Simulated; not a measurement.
**O_N in GaN (P6_3mc): charge-transition levels and formation energies**

Aim: at which Fermi levels does O_N in GaN (P6_3mc) change its charge? The model is a cell of 72 host atoms with 1 N taken out and 1 O put in.

Program: an electronic-structure code. Level of theory: place-levels on r2SCAN runs: charge-transition levels and formation energies with image-charge correction and potential alignment at the atomic sites; PAW set soft_1. Results are calculated unless marked as measured.

The experiments to compare with:

“Thermoelectric Properties of GaN with Carrier Concentration Modulation: An Experimental and Theoretical Investigation” (2020, arxiv:2008.11387) quotes from earlier work for GaN, wurtzite (bulk crystal): band gap (direct gap at Gamma, literature experimental value) 3.4 eV [Rounded literature gap quoted in passing in the theory part; sample, method and …].

**1. Starting point**

The cell holds 72 atoms: 36 Ga, 35 N and 1 O. Cell: a = 9.550 Å, b = 9.550 Å, c = 10.368 Å, α = 90.0°, β = 90.0°, γ = 120.0°. It derives from GaN (space group P6_3mc). Nearest the centre at fractional (0.556, 0.444, 0.438): O35 at 0.00 Å, Ga26 at 1.95 Å, Ga58 at 1.95 Å, Ga34 at 1.95 Å, Ga33 at 1.95 Å, N28 at 3.18 Å, N32 at 3.18 Å, N60 at 3.18 Å.

Coordinates:

```xyz
72
Lattice="9.5498 0.0000 0.0000 -4.7749 8.2704 0.0000 0.0000 0.0000 10.3677" Properties=species:S:1:pos:R:3 pbc="T T T"
Ga    1.5916    0.9189    2.5873
Ga    0.0000    1.8379    5.1792
N     1.5916    0.9189    4.5405
N     0.0000    1.8379    1.9486
Ga    1.5916    0.9189    7.7711
Ga    0.0000    1.8379   10.3630
N     1.5916    0.9189    9.7243
N     0.0000    1.8379    7.1324
Ga    0.0000    3.6757    2.5873
Ga   -1.5916    4.5947    5.1792
N     0.0000    3.6757    4.5405
N    -1.5916    4.5947    1.9486
Ga    0.0000    3.6757    7.7711
Ga   -1.5916    4.5947   10.3630
N     0.0000    3.6757    9.7243
N    -1.5916    4.5947    7.1324
Ga   -1.5916    6.4325    2.5873
Ga   -3.1833    7.3515    5.1792
N    -1.5916    6.4325    4.5405
N    -3.1833    7.3515    1.9486
Ga   -1.5916    6.4325    7.7711
Ga   -3.1833    7.3515   10.3630
N    -1.5916    6.4325    9.7243
N    -3.1833    7.3515    7.1324
Ga    4.7749    0.9189    2.5873
Ga    3.1833    1.8379    5.1792
N     4.7749    0.9189    4.5405
N     3.1833    1.8379    1.9486
Ga    4.7749    0.9189    7.7711
Ga    3.1833    1.8379   10.3630
N     4.7749    0.9189    9.7243
N     3.1833    1.8379    7.1324
Ga    3.1833    3.6757    2.5873
Ga    1.5916    4.5947    5.1792
O     3.1833    3.6757    4.5405
N     1.5916    4.5947    1.9486
Ga    3.1833    3.6757    7.7711
Ga    1.5916    4.5947   10.3630
N     3.1833    3.6757    9.7243
N     1.5916    4.5947    7.1324
Ga    1.5916    6.4325    2.5873
Ga    0.0000    7.3515    5.1792
N     1.5916    6.4325    4.5405
N     0.0000    7.3515    1.9486
Ga    1.5916    6.4325    7.7711
Ga    0.0000    7.3515   10.3630
N     1.5916    6.4325    9.7243
N     0.0000    7.3515    7.1324
Ga    7.9582    0.9189    2.5873
Ga    6.3665    1.8379    5.1792
N     7.9582    0.9189    4.5405
N     6.3665    1.8379    1.9486
Ga    7.9582    0.9189    7.7711
Ga    6.3665    1.8379   10.3630
N     7.9582    0.9189    9.7243
N     6.3665    1.8379    7.1324
Ga    6.3665    3.6757    2.5873
Ga    4.7749    4.5947    5.1792
N     6.3665    3.6757    4.5405
N     4.7749    4.5947    1.9486
Ga    6.3665    3.6757    7.7711
Ga    4.7749    4.5947   10.3630
N     6.3665    3.6757    9.7243
N     4.7749    4.5947    7.1324
Ga    4.7749    6.4325    2.5873
Ga    3.1833    7.3515    5.1792
N     4.7749    6.4325    4.5405
N     3.1833    7.3515    1.9486
Ga    4.7749    6.4325    7.7711
Ga    3.1833    7.3515   10.3630
N     4.7749    6.4325    9.7243
N     3.1833    7.3515    7.1324
```

Known beforehand: the electronic dielectric constant, (5.83, 5.83, 6.02), and the static one, (10.10, 10.10, 11.19), computed on the host (DFPT, PBEsol, on the r2SCAN cell), and a cell off the functional's own equilibrium shifts the ionic part.

The cell's shortest repeat is 9.5 Å.

**2. What was run first**

A transition level is the Fermi level at which two charge states cost the same, so each charge needs its own total energy, at its own relaxed structure.

Random displacements of about 0.05 Å break the site symmetry at the start, so that the relaxation can reach a distorted minimum if there is one. Forces are taken at one point at (¼, ¼, ¼). The cell holds 1 electron more than the neutral one, with a uniform background that keeps it neutral on the whole.

The sampling was tested on the host first: at the k-points planned (1x1x1 shifted 0.25 0.25 0.25) its energy lies -0.023 eV an atom from the dense-mesh value, a large miss, so this sampling is coarse for the host.

One state's input; the others differ in charge, spin, start and seed, and in occupations where the table says so.

qm1.relax/input.yaml

```yaml
crystal:
  lattice:
    - [9.54981763, 0.0, 0.0]
    - [-4.77490882, 8.27038467, 0.0]
    - [0.0, 0.0, 10.36766323]
  atoms:
    - { symbol: Ga, position: [0.22222222, 0.11111111, 0.24955312] }
    - { symbol: Ga, position: [0.11111111, 0.22222222, 0.49955312] }
    - { symbol: "N", position: [0.22222222, 0.11111111, 0.43794688] }
    - { symbol: "N", position: [0.11111111, 0.22222222, 0.18794688] }
    - { symbol: Ga, position: [0.22222222, 0.11111111, 0.74955312] }
    - { symbol: Ga, position: [0.11111111, 0.22222222, 0.99955312] }
    - { symbol: "N", position: [0.22222222, 0.11111111, 0.93794688] }
    - { symbol: "N", position: [0.11111111, 0.22222222, 0.68794688] }
    - { symbol: Ga, position: [0.22222222, 0.44444444, 0.24955312] }
    - { symbol: Ga, position: [0.11111111, 0.55555556, 0.49955312] }
    - { symbol: "N", position: [0.22222222, 0.44444444, 0.43794688] }
    - { symbol: "N", position: [0.11111111, 0.55555556, 0.18794688] }
    - { symbol: Ga, position: [0.22222222, 0.44444444, 0.74955312] }
    - { symbol: Ga, position: [0.11111111, 0.55555556, 0.99955312] }
    - { symbol: "N", position: [0.22222222, 0.44444444, 0.93794688] }
    - { symbol: "N", position: [0.11111111, 0.55555556, 0.68794688] }
    - { symbol: Ga, position: [0.22222222, 0.77777778, 0.24955312] }
    - { symbol: Ga, position: [0.11111111, 0.88888889, 0.49955312] }
    - { symbol: "N", position: [0.22222222, 0.77777778, 0.43794688] }
    - { symbol: "N", position: [0.11111111, 0.88888889, 0.18794688] }
    - { symbol: Ga, position: [0.22222222, 0.77777778, 0.74955312] }
    - { symbol: Ga, position: [0.11111111, 0.88888889, 0.99955312] }
    - { symbol: "N", position: [0.22222222, 0.77777778, 0.93794688] }
    - { symbol: "N", position: [0.11111111, 0.88888889, 0.68794688] }
    - { symbol: Ga, position: [0.55555556, 0.11111111, 0.24955312] }
    - { symbol: Ga, position: [0.44444444, 0.22222222, 0.49955312] }
    - { symbol: "N", position: [0.55555556, 0.11111111, 0.43794688] }
    - { symbol: "N", position: [0.44444444, 0.22222222, 0.18794688] }
    - { symbol: Ga, position: [0.55555556, 0.11111111, 0.74955312] }
    - { symbol: Ga, position: [0.44444444, 0.22222222, 0.99955312] }
    - { symbol: "N", position: [0.55555556, 0.11111111, 0.93794688] }
    - { symbol: "N", position: [0.44444444, 0.22222222, 0.68794688] }
    - { symbol: Ga, position: [0.55555556, 0.44444444, 0.24955312] }
    - { symbol: Ga, position: [0.44444444, 0.55555556, 0.49955312] }
    - { symbol: O, position: [0.55555556, 0.44444444, 0.43794688] }
    - { symbol: "N", position: [0.44444444, 0.55555556, 0.18794688] }
    - { symbol: Ga, position: [0.55555556, 0.44444444, 0.74955312] }
    - { symbol: Ga, position: [0.44444444, 0.55555556, 0.99955312] }
    - { symbol: "N", position: [0.55555556, 0.44444444, 0.93794688] }
    - { symbol: "N", position: [0.44444444, 0.55555556, 0.68794688] }
    - { symbol: Ga, position: [0.55555556, 0.77777778, 0.24955312] }
    - { symbol: Ga, position: [0.44444444, 0.88888889, 0.49955312] }
    - { symbol: "N", position: [0.55555556, 0.77777778, 0.43794688] }
    - { symbol: "N", position: [0.44444444, 0.88888889, 0.18794688] }
    - { symbol: Ga, position: [0.55555556, 0.77777778, 0.74955312] }
    - { symbol: Ga, position: [0.44444444, 0.88888889, 0.99955312] }
    - { symbol: "N", position: [0.55555556, 0.77777778, 0.93794688] }
    - { symbol: "N", position: [0.44444444, 0.88888889, 0.68794688] }
    - { symbol: Ga, position: [0.88888889, 0.11111111, 0.24955312] }
    - { symbol: Ga, position: [0.77777778, 0.22222222, 0.49955312] }
    - { symbol: "N", position: [0.88888889, 0.11111111, 0.43794688] }
    - { symbol: "N", position: [0.77777778, 0.22222222, 0.18794688] }
    - { symbol: Ga, position: [0.88888889, 0.11111111, 0.74955312] }
    - { symbol: Ga, position: [0.77777778, 0.22222222, 0.99955312] }
    - { symbol: "N", position: [0.88888889, 0.11111111, 0.93794688] }
    - { symbol: "N", position: [0.77777778, 0.22222222, 0.68794688] }
    - { symbol: Ga, position: [0.88888889, 0.44444444, 0.24955312] }
    - { symbol: Ga, position: [0.77777778, 0.55555556, 0.49955312] }
    - { symbol: "N", position: [0.88888889, 0.44444444, 0.43794688] }
    - { symbol: "N", position: [0.77777778, 0.55555556, 0.18794688] }
    - { symbol: Ga, position: [0.88888889, 0.44444444, 0.74955312] }
    - { symbol: Ga, position: [0.77777778, 0.55555556, 0.99955312] }
    - { symbol: "N", position: [0.88888889, 0.44444444, 0.93794688] }
    - { symbol: "N", position: [0.77777778, 0.55555556, 0.68794688] }
    - { symbol: Ga, position: [0.88888889, 0.77777778, 0.24955312] }
    - { symbol: Ga, position: [0.77777778, 0.88888889, 0.49955312] }
    - { symbol: "N", position: [0.88888889, 0.77777778, 0.43794688] }
    - { symbol: "N", position: [0.77777778, 0.88888889, 0.18794688] }
    - { symbol: Ga, position: [0.88888889, 0.77777778, 0.74955312] }
    - { symbol: Ga, position: [0.77777778, 0.88888889, 0.99955312] }
    - { symbol: "N", position: [0.88888889, 0.77777778, 0.93794688] }
    - { symbol: "N", position: [0.77777778, 0.88888889, 0.68794688] }
  host:
    repeats: [3, 3, 2]
    atoms:
      - { symbol: Ga, position: [0.66666667, 0.33333333, 0.49910624] }
      - { symbol: Ga, position: [0.33333333, 0.66666667, 0.99910624] }
      - { symbol: "N", position: [0.66666667, 0.33333333, 0.87589376] }
      - { symbol: "N", position: [0.33333333, 0.66666667, 0.37589376] }
total_charge: -1
basis:
  ecutwfc: 500
  xc_grid: 2
hamiltonian:
  xc: r2scan
  pseudopotentials: { kind: paw, paw: { folder: soft_1 } }
kpoints:
  mp_grid: { grid: [1, 1, 1], shift: [0.25, 0.25, 0.25] }
scf:
  occupations: { method: fixed }
  max_iter: 100
output:
  forces: true
  charged_corrections:
    epsilon: [5.83, 5.83, 6.02]
    static_epsilon: [10.1, 10.1, 11.19]
    defect_position: [0.555556, 0.444444, 0.437947]
relax:
  f_tol: 0.02
  max_steps: 80
  random_displacement: { amplitude: 0.05, seed: 7319 }
checkpoint:
  write: "../qm1.relax.run"
  compress: false
  write_wavefunctions: true
  write_every: 100000
```

On the command line:

```bash
$ dft run input.yaml --threads 8 --pin off --max-ram 15073MiB --backend cpu --events-out ev --progress --plain --runs-dir out
```

The relaxed structure is kept and the sampling changed to a 2×2×2 shifted mesh.

The run of this state that the levels use, under r2SCAN:

qm1.point/input.yaml

```yaml
crystal:
  checkpoint: "../qm1.relax.run"
  host: checkpoint
total_charge: -1
basis:
  ecutwfc: 500
  xc_grid: 2
hamiltonian:
  xc: r2scan
  pseudopotentials: { kind: paw, paw: { folder: soft_1 } }
kpoints:
  mp_grid: { grid: [2, 2, 2], shift: [0.5, 0.5, 0.5] }
scf:
  occupations: { method: fermi_dirac, width: 0.01 }
  max_iter: 100
output:
  forces: true
  eigenvalues: true
  charged_corrections:
    epsilon: [5.83, 5.83, 6.02]
    static_epsilon: [10.1, 10.1, 11.19]
    defect_position: [0.555556, 0.444444, 0.437947]
  eigenstates: { localisation: true }
  populations: true
  band_densities: [{ bands: [v1, v1] }, { bands: [c1, c1] }]
  write_density: true
  write_potential: true
  volumetric_format: npy
checkpoint:
  read: "../qm1.relax.run"
  write: "../qm1.point.run"
  compress: false
  write_wavefunctions: false
  write_every: 100000
```

Relaxations under r2SCAN at one point at (¼, ¼, ¼); times on 8 threads of Arm Neoverse V1, shared host:

```csv
charge,moment (μB),occupations,outcome,steps,largest displacement against the far atoms (Å),time
−1,0,fixed,converged,7,0.08,2.1 min
0,1,fixed,converged,5,0.08,4 min
+1,0,fixed,converged,4,0.09,93 s
−1,2,fixed,converged,6,0.09,4.6 min
```

Single points under r2SCAN at a 2×2×2 shifted mesh; times on 8 threads of Arm Neoverse V1, shared host:

```csv
charge,moment (μB),occupations,outcome,time
−1,0,fermi-dirac,converged,1.9 min
0,1,fermi-dirac,converged,4 min
+1,0,fermi-dirac,converged,1.9 min
−1,2,fermi-dirac,converged,4.3 min
```

Distances (Å) from O35 to the nearest atoms after relaxation with r2SCAN:

```csv
charge,moment (μB),1.,2.,3.,4.,5.,6.
−1,0,Ga 2.00,Ga 2.00,Ga 2.01,Ga 2.01,N 3.17,N 3.17
−1,2,Ga 1.99,Ga 1.99,Ga 2.01,Ga 2.02,N 3.14,N 3.16
0,1,Ga 2.01,Ga 2.01,Ga 2.02,Ga 2.02,N 3.17,N 3.17
+1,0,Ga 2.02,Ga 2.02,Ga 2.03,Ga 2.04,N 3.16,N 3.16
```

[end of part 1 of 2]

[Logs are printed without paths, hosts, clocks, repeated set-up lines and the standing remarks that a program may print on its own settings, such as how far it seeks lower states.]

[Hosts, paths, dates, database ids (printed as entryN), source tags and the programs' standing remarks are cut or masked in the printed files.]

[Where a table of states has a column of steps, it counts the stored structures, which are thinned; the runs took as many ionic steps or more.]

[A defect's name tells the site on which it was built; relaxed atoms can leave that site.]

[For some hosts the program warned that the k-mesh of the response run may be too coarse for force constants and the static dielectric constant; such warnings are not shown here.]
